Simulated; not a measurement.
# V_N in Li9S3N (Pm-3m), charge +3

How does the lattice of Li9S3N (Pm-3m) respond to V_N at charge +3, and which states lie at the filling edge? The model is a cell of 104 host atoms with 1 N taken out.

Calculated with an electronic-structure code; plane-wave PAW DFT, PBEsol; relaxation and single points of a defect supercell at fixed charge in a uniform background.

## 1. The structure

The cell holds 103 atoms: 72 Li, 24 S and 7 N. Its edges and angles: a = 10.909 Å, b = 10.909 Å, c = 10.909 Å, α = 90.0°, β = 90.0°, γ = 90.0°. It derives from Li9S3N (space group Pm-3m). Nearest the centre at fractional (0.500, 0.500, 0.500): Li60 at 2.05 Å, Li3 at 2.05 Å, Li19 at 2.05 Å, Li44 at 2.05 Å, Li93 at 2.05 Å, Li87 at 2.05 Å, Li27 at 2.05 Å, Li69 at 2.05 Å. The cell carries charge +3.

Known beforehand: the electronic dielectric constant, 4.54, and the static one, 11.18, from a response run on this crystal (DFPT, PBEsol) at that run's own cell.

The cell's shortest repeat is 10.9 Å.

## 2. Relaxing the atoms, PBEsol

Random displacements of about 0.05 Å break the site symmetry at the start, so that the relaxation can reach a distorted minimum if there is one. Forces are taken at one point at (¼, ¼, ¼). The cell holds 3 electrons fewer than the neutral one, with a uniform background that keeps it neutral on the whole.

A first try with fixed occupations did not converge (100 cycles in all, 40 s). This run has a Fermi–Dirac width of 0.01 eV.

File qp3.relax_smeared/input.yaml:

```yaml
crystal:
  lattice:
    - [10.90945604, 0.0, 0.0]
    - [0.0, 10.90945604, 0.0]
    - [0.0, 0.0, 10.90945604]
  atoms:
    - { symbol: Li, position: [0.39151863, 0.10848137, 0.39151863] }
    - { symbol: Li, position: [0.10848137, 0.10848137, 0.10848137] }
    - { symbol: Li, position: [0.39151863, 0.39151863, 0.39151863] }
    - { symbol: Li, position: [0.10848137, 0.39151863, 0.10848137] }
    - { symbol: Li, position: [0.39151863, 0.10848137, 0.10848137] }
    - { symbol: Li, position: [0.39151863, 0.39151863, 0.10848137] }
    - { symbol: Li, position: [0.25, 0.25, 0.25] }
    - { symbol: Li, position: [0.10848137, 0.39151863, 0.39151863] }
    - { symbol: Li, position: [0.10848137, 0.10848137, 0.39151863] }
    - { symbol: S, position: [0.25, 0.25, 0.0] }
    - { symbol: S, position: [0.0, 0.25, 0.25] }
    - { symbol: S, position: [0.25, 0.0, 0.25] }
    - { symbol: "N", position: [0.0, 0.0, 0.0] }
    - { symbol: Li, position: [0.39151863, 0.10848137, 0.89151863] }
    - { symbol: Li, position: [0.10848137, 0.10848137, 0.60848137] }
    - { symbol: Li, position: [0.39151863, 0.39151863, 0.89151863] }
    - { symbol: Li, position: [0.10848137, 0.39151863, 0.60848137] }
    - { symbol: Li, position: [0.39151863, 0.10848137, 0.60848137] }
    - { symbol: Li, position: [0.39151863, 0.39151863, 0.60848137] }
    - { symbol: Li, position: [0.25, 0.25, 0.75] }
    - { symbol: Li, position: [0.10848137, 0.39151863, 0.89151863] }
    - { symbol: Li, position: [0.10848137, 0.10848137, 0.89151863] }
    - { symbol: S, position: [0.25, 0.25, 0.5] }
    - { symbol: S, position: [0.0, 0.25, 0.75] }
    - { symbol: S, position: [0.25, 0.0, 0.75] }
    - { symbol: "N", position: [0.0, 0.0, 0.5] }
    - { symbol: Li, position: [0.39151863, 0.60848137, 0.39151863] }
    - { symbol: Li, position: [0.10848137, 0.60848137, 0.10848137] }
    - { symbol: Li, position: [0.39151863, 0.89151863, 0.39151863] }
    - { symbol: Li, position: [0.10848137, 0.89151863, 0.10848137] }
    - { symbol: Li, position: [0.39151863, 0.60848137, 0.10848137] }
    - { symbol: Li, position: [0.39151863, 0.89151863, 0.10848137] }
    - { symbol: Li, position: [0.25, 0.75, 0.25] }
    - { symbol: Li, position: [0.10848137, 0.89151863, 0.39151863] }
    - { symbol: Li, position: [0.10848137, 0.60848137, 0.39151863] }
    - { symbol: S, position: [0.25, 0.75, 0.0] }
    - { symbol: S, position: [0.0, 0.75, 0.25] }
    - { symbol: S, position: [0.25, 0.5, 0.25] }
    - { symbol: "N", position: [0.0, 0.5, 0.0] }
    - { symbol: Li, position: [0.39151863, 0.60848137, 0.89151863] }
    - { symbol: Li, position: [0.10848137, 0.60848137, 0.60848137] }
    - { symbol: Li, position: [0.39151863, 0.89151863, 0.89151863] }
    - { symbol: Li, position: [0.10848137, 0.89151863, 0.60848137] }
    - { symbol: Li, position: [0.39151863, 0.60848137, 0.60848137] }
    - { symbol: Li, position: [0.39151863, 0.89151863, 0.60848137] }
    - { symbol: Li, position: [0.25, 0.75, 0.75] }
    - { symbol: Li, position: [0.10848137, 0.89151863, 0.89151863] }
    - { symbol: Li, position: [0.10848137, 0.60848137, 0.89151863] }
    - { symbol: S, position: [0.25, 0.75, 0.5] }
    - { symbol: S, position: [0.0, 0.75, 0.75] }
    - { symbol: S, position: [0.25, 0.5, 0.75] }
    - { symbol: "N", position: [0.0, 0.5, 0.5] }
    - { symbol: Li, position: [0.89151863, 0.10848137, 0.39151863] }
    - { symbol: Li, position: [0.60848137, 0.10848137, 0.10848137] }
    - { symbol: Li, position: [0.89151863, 0.39151863, 0.39151863] }
    - { symbol: Li, position: [0.60848137, 0.39151863, 0.10848137] }
    - { symbol: Li, position: [0.89151863, 0.10848137, 0.10848137] }
    - { symbol: Li, position: [0.89151863, 0.39151863, 0.10848137] }
    - { symbol: Li, position: [0.75, 0.25, 0.25] }
    - { symbol: Li, position: [0.60848137, 0.39151863, 0.39151863] }
    - { symbol: Li, position: [0.60848137, 0.10848137, 0.39151863] }
    - { symbol: S, position: [0.75, 0.25, 0.0] }
    - { symbol: S, position: [0.5, 0.25, 0.25] }
    - { symbol: S, position: [0.75, 0.0, 0.25] }
    - { symbol: "N", position: [0.5, 0.0, 0.0] }
    - { symbol: Li, position: [0.89151863, 0.10848137, 0.89151863] }
    - { symbol: Li, position: [0.60848137, 0.10848137, 0.60848137] }
    - { symbol: Li, position: [0.89151863, 0.39151863, 0.89151863] }
    - { symbol: Li, position: [0.60848137, 0.39151863, 0.60848137] }
    - { symbol: Li, position: [0.89151863, 0.10848137, 0.60848137] }
    - { symbol: Li, position: [0.89151863, 0.39151863, 0.60848137] }
    - { symbol: Li, position: [0.75, 0.25, 0.75] }
    - { symbol: Li, position: [0.60848137, 0.39151863, 0.89151863] }
    - { symbol: Li, position: [0.60848137, 0.10848137, 0.89151863] }
    - { symbol: S, position: [0.75, 0.25, 0.5] }
    - { symbol: S, position: [0.5, 0.25, 0.75] }
    - { symbol: S, position: [0.75, 0.0, 0.75] }
    - { symbol: "N", position: [0.5, 0.0, 0.5] }
    - { symbol: Li, position: [0.89151863, 0.60848137, 0.39151863] }
    - { symbol: Li, position: [0.60848137, 0.60848137, 0.10848137] }
    - { symbol: Li, position: [0.89151863, 0.89151863, 0.39151863] }
    - { symbol: Li, position: [0.60848137, 0.89151863, 0.10848137] }
    - { symbol: Li, position: [0.89151863, 0.60848137, 0.10848137] }
    - { symbol: Li, position: [0.89151863, 0.89151863, 0.10848137] }
    - { symbol: Li, position: [0.75, 0.75, 0.25] }
    - { symbol: Li, position: [0.60848137, 0.89151863, 0.39151863] }
    - { symbol: Li, position: [0.60848137, 0.60848137, 0.39151863] }
    - { symbol: S, position: [0.75, 0.75, 0.0] }
    - { symbol: S, position: [0.5, 0.75, 0.25] }
    - { symbol: S, position: [0.75, 0.5, 0.25] }
    - { symbol: "N", position: [0.5, 0.5, 0.0] }
    - { symbol: Li, position: [0.89151863, 0.60848137, 0.89151863] }
    - { symbol: Li, position: [0.60848137, 0.60848137, 0.60848137] }
    - { symbol: Li, position: [0.89151863, 0.89151863, 0.89151863] }
    - { symbol: Li, position: [0.60848137, 0.89151863, 0.60848137] }
    - { symbol: Li, position: [0.89151863, 0.60848137, 0.60848137] }
    - { symbol: Li, position: [0.89151863, 0.89151863, 0.60848137] }
    - { symbol: Li, position: [0.75, 0.75, 0.75] }
    - { symbol: Li, position: [0.60848137, 0.89151863, 0.89151863] }
    - { symbol: Li, position: [0.60848137, 0.60848137, 0.89151863] }
    - { symbol: S, position: [0.75, 0.75, 0.5] }
    - { symbol: S, position: [0.5, 0.75, 0.75] }
    - { symbol: S, position: [0.75, 0.5, 0.75] }
  host:
    repeats: [2, 2, 2]
    atoms:
      - { symbol: Li, position: [0.78303726, 0.21696274, 0.78303726] }
      - { symbol: Li, position: [0.21696274, 0.21696274, 0.21696274] }
      # ... 11 more atoms of the perfect host
total_charge: 3
basis:
  ecutwfc: 420
  xc_grid: 2
hamiltonian:
  xc: pbesol
kpoints:
  mp_grid: { grid: [1, 1, 1], shift: [0.25, 0.25, 0.25] }
scf:
  occupations: { method: fermi_dirac, width: 0.01 }
  max_iter: 100
output:
  forces: true
  charged_corrections:
    epsilon: 4.54
    static_epsilon: 11.18
    defect_position: [0.5, 0.5, 0.5]
relax:
  f_tol: 0.02
  max_steps: 80
  random_displacement: { amplitude: 0.05, seed: 5074 }
checkpoint:
  write: "../qp3.relax_smeared.run"
  compress: false
  write_wavefunctions: true
  write_every: 100000
```

Run with:

```bash
$ dft run input.yaml --threads 4 --pin off --max-ram 7536MiB --backend cpu --events-out ev --progress --plain --runs-dir out
```

Numbers of over 12 decimals in the logs are rounded to 6 here.

Log:

```text
[... repeated set-up lines and file paths are left out, and long positions are rounded to six places ...]
Engine: dft, x86_64-unknown-linux-gnu
Pseudopotentials: kind: paw
Pseudopotential: Li, paw, valence charge 3, recommended cutoff 420 eV (normal), Li.paw
Pseudopotential: S, paw, valence charge 6, recommended cutoff 420 eV (normal), S.paw
Pseudopotential: N, paw, valence charge 5, recommended cutoff 420 eV (normal), N.paw
Functional definition: PBEsol
  exchange = pbesol_x
  correlation = pbesol_c
Crystal: 103 atoms, lattice volume = 1298.402 Å³
Basis set: ecut = 420 eV, 25413 PW (Γ), exchange–correlation on 150×150×150 points (8 copies of the dense FFT grid, shifted against one another)
Bands: 299, of which v1, the nominal top of the filled ones, is band 196 counted from 1 (195 counted from 0)
Symmetry: 1 space group operations
k-points: 1
Non-local potential: Li, projectors of the file, l = 0: 3, l = 1: 2, l = 2: 1
Non-local potential: S, projectors of the file, l = 0: 2, l = 1: 2, l = 2: 2
Non-local potential: N, projectors of the file, l = 0: 2, l = 1: 2, l = 2: 1
PAW form: soft (Blöchl's): semilocal exchange-correlation on the pseudo side does not see the compensation charge
PAW frozen core: S, regenerated for the run's functional, and the local potential with it (the file was generated under x = pbe(κ = 0.804, μ = 0.219515), c = pbe(β = 0.066725))
PAW frozen core: N, regenerated for the run's functional, and the local potential with it (the file was generated under x = pbe(κ = 0.804, μ = 0.219515), c = pbe(β = 0.066725))
PAW one-centre angular grid: Li, 110 points (default); XC on 64 Gauss nodes
PAW one-centre angular grid: S, 110 points (default); XC on 64 Gauss nodes
PAW one-centre angular grid: N, 110 points (default); XC on 64 Gauss nodes
Initial density: superposition of atomic densities (neutral atoms scaled as one to the charged cell's electrons: chi_scale 0, normalization atom), corrected by the library's trained network
Initial wavefunctions: pseudopotential atomic-orbital guess
Functional: x = pbesol(κ = 0.804, μ = 0.123457), c = pbesol(β = 0.046)
SCF iter   1: F=—  HF=-38622.546401 eV  |F-HF|=—  |Δ(HF+E_count)|=         —  Δρ=1.02e-2  dr2=1.02e1  ethr=1.77e-3  ⟨swp⟩=6.0  Hψ=1281  notcnv=0  defer=77
preconditioner: auto → Resta (q_TF=auto, 2.235 Å⁻¹)  ε∞=3.5  [insulator: Δε(μ)=0.254 eV  Ē_g=10.286 eV  σ=0.010 eV  W_gap=1.00  n_scr=250 (ndim 8)  ℏωp=16.2 eV  f_vac=0.000  D(μ)=0.00/eV (n_scr^D=0)  ε∞_Penn≈3.5]
SCF iter   2: F=—  HF=-38622.347950 eV  |F-HF|=—  |Δ(HF+E_count)|=   1.98e-1  Δρ=1.73e-2  dr2=1.18e1  ethr=1.77e-3  ⟨swp⟩=2.0  Hψ=371  notcnv=0  defer=93
SCF iter   3: F=—  HF=-38622.090224 eV  |F-HF|=—  |Δ(HF+E_count)|=   2.58e-1  Δρ=1.59e-2  dr2=8.08e0  ethr=1.77e-3  ⟨swp⟩=1.0  Hψ=344  notcnv=0  defer=90
SCF iter   4: F=—  HF=-38621.856412 eV  |F-HF|=—  |Δ(HF+E_count)|=   2.34e-1  Δρ=7.14e-3  dr2=1.78e0  ethr=1.77e-3  ⟨swp⟩=1.0  Hψ=202  notcnv=0  defer=90
SCF iter   5: F=—  HF=-38621.749608 eV  |F-HF|=—  |Δ(HF+E_count)|=   1.07e-1  Δρ=3.73e-3  dr2=4.97e-1  ethr=4.53e-4  ⟨swp⟩=1.0  Hψ=202  notcnv=0  defer=97
SCF iter   6: F=—  HF=-38621.708232 eV  |F-HF|=—  |Δ(HF+E_count)|=   4.14e-2  Δρ=1.17e-2  dr2=3.67e0  ethr=1.27e-4  ⟨swp⟩=2.0  Hψ=444  notcnv=0  defer=97  recentre
SCF iter   7: F=—  HF=-38621.653683 eV  |F-HF|=—  |Δ(HF+E_count)|=   5.45e-2  Δρ=1.67e-3  dr2=6.12e-2  ethr=1.27e-4  ⟨swp⟩=2.0  Hψ=291  notcnv=0  defer=97
SCF iter   8: F=—  HF=-38621.759896 eV  |F-HF|=—  |Δ(HF+E_count)|=   1.06e-1  Δρ=8.47e-3  dr2=5.72e0  ethr=1.56e-5  ⟨swp⟩=3.0  Hψ=307  notcnv=0  defer=97  recentre
SCF iter   9: F=—  HF=-38621.671399 eV  |F-HF|=—  |Δ(HF+E_count)|=   8.85e-2  Δρ=2.16e-3  dr2=1.92e-1  ethr=1.56e-5  ⟨swp⟩=3.0  Hψ=407  notcnv=0  defer=97
SCF iter  10: F=—  HF=-38621.650176 eV  |F-HF|=—  |Δ(HF+E_count)|=   2.12e-2  Δρ=1.31e-3  dr2=7.34e-2  ethr=1.56e-5  ⟨swp⟩=2.0  Hψ=229  notcnv=0  defer=97
SCF iter  11: F=—  HF=-38621.645519 eV  |F-HF|=—  |Δ(HF+E_count)|=   4.66e-3  Δρ=8.35e-4  dr2=4.22e-2  ethr=1.56e-5  ⟨swp⟩=1.0  Hψ=344  notcnv=0  defer=97
SCF iter  12: F=—  HF=-38621.644299 eV  |F-HF|=—  |Δ(HF+E_count)|=   1.22e-3  Δρ=7.29e-4  dr2=3.50e-2  ethr=1.08e-5  ⟨swp⟩=1.0  Hψ=202  notcnv=0  defer=97
SCF iter  13: F=—  HF=-38621.642972 eV  |F-HF|=—  |Δ(HF+E_count)|=   1.33e-3  Δρ=5.84e-4  dr2=2.20e-2  ethr=8.94e-6  ⟨swp⟩=1.0  Hψ=202  notcnv=0  defer=97
SCF iter  14: F=—  HF=-38621.643080 eV  |F-HF|=—  |Δ(HF+E_count)|=   1.08e-4  Δρ=5.18e-4  dr2=2.11e-2  ethr=5.61e-6  ⟨swp⟩=1.0  Hψ=202  notcnv=0  defer=97
SCF iter  15: F=—  HF=-38621.641751 eV  |F-HF|=—  |Δ(HF+E_count)|=   1.33e-3  Δρ=1.80e-4  dr2=8.68e-4  ethr=5.39e-6  ⟨swp⟩=2.0  Hψ=203  notcnv=0  defer=97
SCF iter  16: F=—  HF=-38621.640577 eV  |F-HF|=—  |Δ(HF+E_count)|=   1.17e-3  Δρ=1.94e-4  dr2=1.51e-3  ethr=2.21e-7  ⟨swp⟩=2.0  Hψ=295  notcnv=0  defer=97
SCF iter  17: F=—  HF=-38621.640602 eV  |F-HF|=—  |Δ(HF+E_count)|=   2.60e-5  Δρ=1.93e-4  dr2=1.97e-3  ethr=2.21e-7  ⟨swp⟩=2.0  Hψ=203  notcnv=0  defer=97
SCF iter  18: F=—  HF=-38621.640532 eV  |F-HF|=—  |Δ(HF+E_count)|=   7.02e-5  Δρ=7.37e-5  dr2=2.82e-4  ethr=2.21e-7  ⟨swp⟩=1.0  Hψ=202  notcnv=0  defer=97
SCF iter  19: F=—  HF=-38621.640522 eV  |F-HF|=—  |Δ(HF+E_count)|=   1.04e-5  Δρ=1.93e-5  dr2=1.51e-5  ethr=7.19e-8  ⟨swp⟩=1.0  Hψ=202  notcnv=0  defer=97
SCF iter  20: F=-38621.640521 eV  HF=-38621.640521 eV  |F-HF|=1.37e-7  |Δ(HF+E_count)|=   5.19e-7  Δρ=2.99e-6  dr2=1.85e-7  ethr=2.55e-9  ⟨swp⟩=3.0  Hψ=501  notcnv=0
SCF 1 converged in 20 iterations: F = -38621.640521 eV  dr2 = 1.85e-7
  greatest PAW one-centre occupation: 1.000 electrons in one spin orbital (limit 2), on the Li atom at site 14 (counted from 0), in its partial waves of l = 0
relax step   1: F+E_penalty+E_count = -38621.64052116 eV  Δ(F+E_penalty+E_count) = +0.000e0 eV  max|allowed force component| = 8.981e-1 eV/Å  Δτ_max = 0.0000 Å  (20 SCF iters, dr2 threshold 1.00e-5 eV, accepted)
[... the SCF cycles and remarks between the steps are left out from here to the last step ...]
relax step   2: F+E_penalty+E_count = -38623.39256406 eV  Δ(F+E_penalty+E_count) = -1.752e0 eV  max|allowed force component| = 4.071e-1 eV/Å  Δτ_max = 0.1973 Å  (23 SCF iters, dr2 threshold 5.04e-5 eV, accepted)
relax step   3: F+E_penalty+E_count = -38624.23548672 eV  Δ(F+E_penalty+E_count) = -8.429e-1 eV  max|allowed force component| = 2.284e-1 eV/Å  Δτ_max = 0.2000 Å  (16 SCF iters, dr2 threshold 1.04e-5 eV, accepted)
relax step   4: F+E_penalty+E_count = -38624.42530272 eV  Δ(F+E_penalty+E_count) = -1.898e-1 eV  max|allowed force component| = 1.695e-1 eV/Å  Δτ_max = 0.1948 Å  (6 SCF iters, dr2 threshold 1.07e-5 eV, accepted)
relax step   5: F+E_penalty+E_count = -38624.48498962 eV  Δ(F+E_penalty+E_count) = -5.969e-2 eV  max|allowed force component| = 1.991e-2 eV/Å  Δτ_max = 0.0696 Å  (6 SCF iters, dr2 threshold 9.05e-6 eV, accepted)
iter 1 solved again at ethr=1.04e-10 eV; its pass at ethr=3.10e-3 eV (dr2=4.07e-7 eV) is discarded
SCF iter   1: F=—  HF=-38624.484771 eV  |F-HF|=—  |Δ(HF+E_count)|=         —  Δρ=4.30e-6  dr2=4.05e-7  ethr=1.04e-10  ⟨swp⟩=1.0  Hψ=830  notcnv=0  defer=96
SCF iter   2: F=—  HF=-38624.484990 eV  |F-HF|=—  |Δ(HF+E_count)|=   2.19e-4  Δρ=2.20e-6  dr2=1.59e-7  ethr=1.03e-10  ⟨swp⟩=2.0  Hψ=399  notcnv=0  defer=96
iter 3 did not close the SCF: its close was put off for the readings that it lacked (scf_convergence_deferred on its scf_iter line)
SCF iter   3: F=-38624.484990 eV  HF=-38624.484990 eV  |F-HF|=5.71e-9  |Δ(HF+E_count)|=   3.54e-8  Δρ=9.87e-7  dr2=3.13e-8  ethr=4.06e-11  ⟨swp⟩=2.0  Hψ=272  notcnv=0  defer=96
iter 4 did not close the SCF: its close was put off for the readings that it lacked (scf_convergence_deferred on its scf_iter line)
SCF iter   4: F=-38624.484990 eV  HF=-38624.484990 eV  |F-HF|=2.71e-9  |Δ(HF+E_count)|=   5.79e-9  Δρ=6.10e-7  dr2=2.72e-9  ethr=7.98e-12  ⟨swp⟩=2.0  Hψ=272  notcnv=0  defer=96
iter 5 did not close the SCF: its close was put off for the readings that it lacked (scf_convergence_deferred on its scf_iter line)
SCF iter   5: F=-38624.484990 eV  HF=-38624.484990 eV  |F-HF|=5.24e-10  |Δ(HF+E_count)|=   2.71e-9  Δρ=2.76e-7  dr2=5.28e-10  ethr=1.00e-12  ⟨swp⟩=2.0  Hψ=394  notcnv=0  defer=96
SCF iter   6: F=-38624.484990 eV  HF=-38624.484990 eV  |F-HF|=0.00e0  |Δ(HF+E_count)|=  6.69e-10  Δρ=5.35e-8  dr2=2.65e-11  ethr=1.00e-12  ⟨swp⟩=1.0  Hψ=506  notcnv=0
SCF 6 converged in 6 iterations: F = -38624.484990 eV  dr2 = 2.65e-11
relax step   6: F+E_penalty+E_count = -38624.48498970 eV  Δ(F+E_penalty+E_count) = -8.292e-8 eV  max|allowed force component| = 1.990e-2 eV/Å  Δτ_max = 0.0000 Å  (6 SCF iters, accepted)
NSCF: frozen V_eff on 1 k-points
the band table was solved once a step of the walk had ended and its energy, with any forces and stress, was formed, with the checks that follow a solve (1294 applications of the Hamiltonian). They found nothing against the state; [...]
SCF converged after 6 iterations
Free energy (F): -38624.484990 eV
Harris-Foulkes:  -38624.484990 eV  (|F-HF|=0.00e0)
Internal energy: -38624.484990 eV  (E = F + TS)
E sigma→0 (E₀):  -38624.484990 eV
Fermi energy:    3.930176 eV
--- Per-component energies (eV) ---
  E_band       = -5952.676829
  E_kinetic    = 5106.249314
  E_local      = -13117.182033  (includes V_loc(G=0)·N_el)
  E_nonlocal   = -1381.361502
  E_hartree    = 4098.765883
  E_xc         = -3519.836710
  E_vxc        = -3664.170808  (∫ρ·V_xc dr)
  E_paw        = -16288.678451  (= ΣΔE_a)
  E_vpaw       = -1093.745664  (= ΣTr[D̂ρ^β])
  E_aug_tail   = 0.002062  (compensation charges beyond the density's cutoff)
  E_ewald      = -13524.127028
  E_core_change = 1.683475  (= ΣΔE_core)
  E_smearing   = -0.000000  (= −TS)
  E_closure    = 0.000000  (closes the sum)
  E_deformation_potential = 41.877336  (in the stress; not in F)
  Σ components = -38624.484990   (vs F -38624.484990, Δ=0.00e0)
--- Forces (eV/Å), atoms counted from 1 ---
  atom   1  Li     0.00546888    -0.00759286     0.00308056
  atom   2  Li     0.00359171    -0.00039356     0.01090483
  atom   3  Li    -0.00691924     0.00074093    -0.00705132
  [... 15 atoms left out ...]
  atom  19  Li     0.00330391    -0.00428257     0.00544725
  [... 7 atoms left out ...]
  atom  27  Li     0.00346182     0.00572985     0.00069325
  [... 16 atoms left out ...]
  atom  44  Li    -0.00978504    -0.00143348    -0.00675589
  [... 6 atoms left out ...]
  atom  51  S      0.01173350    -0.00077644    -0.01096203
  [... 8 atoms left out ...]
  atom  60  Li     0.01075572     0.00327903     0.00088723
  [... 8 atoms left out ...]
  atom  69  Li    -0.00274518    -0.00410135    -0.00187633
  [... 17 atoms left out ...]
  atom  87  Li    -0.00432481     0.00472429    -0.00932505
  [... 5 atoms left out ...]
  atom  93  Li     0.01070029     0.00279805     0.00462801
  [... 9 atoms left out ...]
  atom 103  S     -0.00886024     0.01487724    -0.00576563
  max |Σ_I F_I| component: 4.27e-7 eV/Å
--- Charged-cell corrections in eV (Makov–Payne, q = +3.000 e, ε = 11.180) ---
  F (periodic)     = -38624.484990  (uncorrected; the corrections below are reported, never added to it)
  E_corr1          = +1.507385  (monopole, q²α_M/2εL)
  F Makov-Payne    = -38622.977604  (F + E_corr1; no measured alignment; for a localised charge, not one spread in a band: unchecked)
  no potential alignment in this run, which stands beside a crystal: run the host's input off dft write-host-input, and read the two finished runs by dft place-levels (neither reads a slab, a wire or a sheet, whose cell leaves a vacuum)
--- Band table (eV) ---
  k-point 0: bands = ["-41.4842", "-41.4838", "-41.4829", "-41.4826", [... 291 left out ...] "11.5881", "11.6246", "11.7452", "11.7460"]
--- Relaxed structure (6 steps of the walk, 6 accepted, 0 SCFs on fresh bases) ---
  F+E_penalty+E_count = -38624.48498970 eV   max|allowed force component| = 1.990e-2 eV/Å
  atoms:
    - { symbol: Li, position: [0.390750, 0.107156, 0.391433] }
    - { symbol: Li, position: [0.105582, 0.106182, 0.105964] }
    - { symbol: Li, position: [0.365859, 0.366101, 0.366473] }
    [... 15 atoms left out ...]
    - { symbol: Li, position: [0.366295, 0.366805, 0.633872] }
    [... 7 atoms left out ...]
    - { symbol: Li, position: [0.366124, 0.633710, 0.366596] }
    [... 16 atoms left out ...]
    - { symbol: Li, position: [0.366053, 0.633585, 0.633679] }
    [... 6 atoms left out ...]
    - { symbol: S, position: [0.249591, 0.500141, 0.750248] }
    [... 8 atoms left out ...]
    - { symbol: Li, position: [0.633176, 0.366523, 0.366521] }
    [... 8 atoms left out ...]
    - { symbol: Li, position: [0.633333, 0.366051, 0.633433] }
    [... 17 atoms left out ...]
    - { symbol: Li, position: [0.633187, 0.633443, 0.366496] }
    [... 5 atoms left out ...]
    - { symbol: Li, position: [0.633240, 0.633638, 0.633909] }
    [... 9 atoms left out ...]
    - { symbol: S, position: [0.749779, 0.499832, 0.750118] }
```

It took 62 s on 4 threads of Intel Xeon 6975P-C (Granite Rapids), shared host; peak memory 2.3 GiB; 3.8 min of CPU time.

(Continued in part 2 of 2.)

[Logs are printed without paths, hosts, clocks, repeated set-up lines and the standing remarks that a program may print on its own settings, such as how far it seeks lower states.]

[Hosts, paths, dates, database ids (printed as entryN), source tags and the programs' standing remarks are cut or masked in the printed files.]

[A defect's name tells the site on which it was built; relaxed atoms can leave that site.]

[For some hosts the program warned that the k-mesh of the response run may be too coarse for force constants and the static dielectric constant; such warnings are not shown here.]
